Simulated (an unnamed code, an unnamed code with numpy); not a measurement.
Computed results, one entry a study.

```
Carriers in BN
1.0
     0.00000    1.81300    1.81300
     1.81300    0.00000    1.81300
     1.81300    1.81300    0.00000
B N
1 1
Direct
  0.00000 0.00000 0.00000
  0.25000 0.25000 0.25000
# method: DFT LDA, scalar-relativistic, plane waves, PAW
# program: the unnamed code and the unnamed code with numpy post-processing
# settings of one run: cutoff 420 eV, 12×12×12 k-mesh, Gaussian occupations, smearing width 0.01 eV, PAW set soft 2
# cost: 4 runs, 2.8 s in all on 8 threads of Intel Xeon at 2.70GHz, shared host (the runs of this entry)
# notes: Semilocal functionals usually give gaps that are too small, and light masses that are too light along with them. The cell is held at the given size, where this functional leaves a pressure of -14.2 GPa; gaps, masses and elastic constants belong to that cell. Without spin–orbit coupling the valence top is threefold; the coupling would split off one band and change the heavy-hole masses.
# gap: 4.350 eV, indirect
# valence-band maximum: Γ
# conduction-band minimum: X
# electron masses (mₑ): 0.3, 0.3, 0.91
# electron valleys: 3
# hole masses along [100], from the top branch down (mₑ): 0.527, 0.527, 0.519
# hole masses along [111], from the top branch down (mₑ): 1.25, 1.25, 0.243
# Seebeck coefficient at 300 K, n-type 1e19 cm⁻³ (x, y, z): -289, -289, -289 µV/K
# Seebeck coefficient at 300 K, p-type 1e19 cm⁻³ (x, y, z): 409, 409, 409 µV/K
```

[Launcher and loader lines and one remark on files are left out of these logs.]

[Logs are printed without paths, hosts, clocks, repeated set-up lines and the standing remarks that a program may print on its own settings, such as how far it seeks lower states.]

[Hosts, paths, dates, database ids (printed as entryN), source tags and the programs' standing remarks are cut or masked in the printed files.]
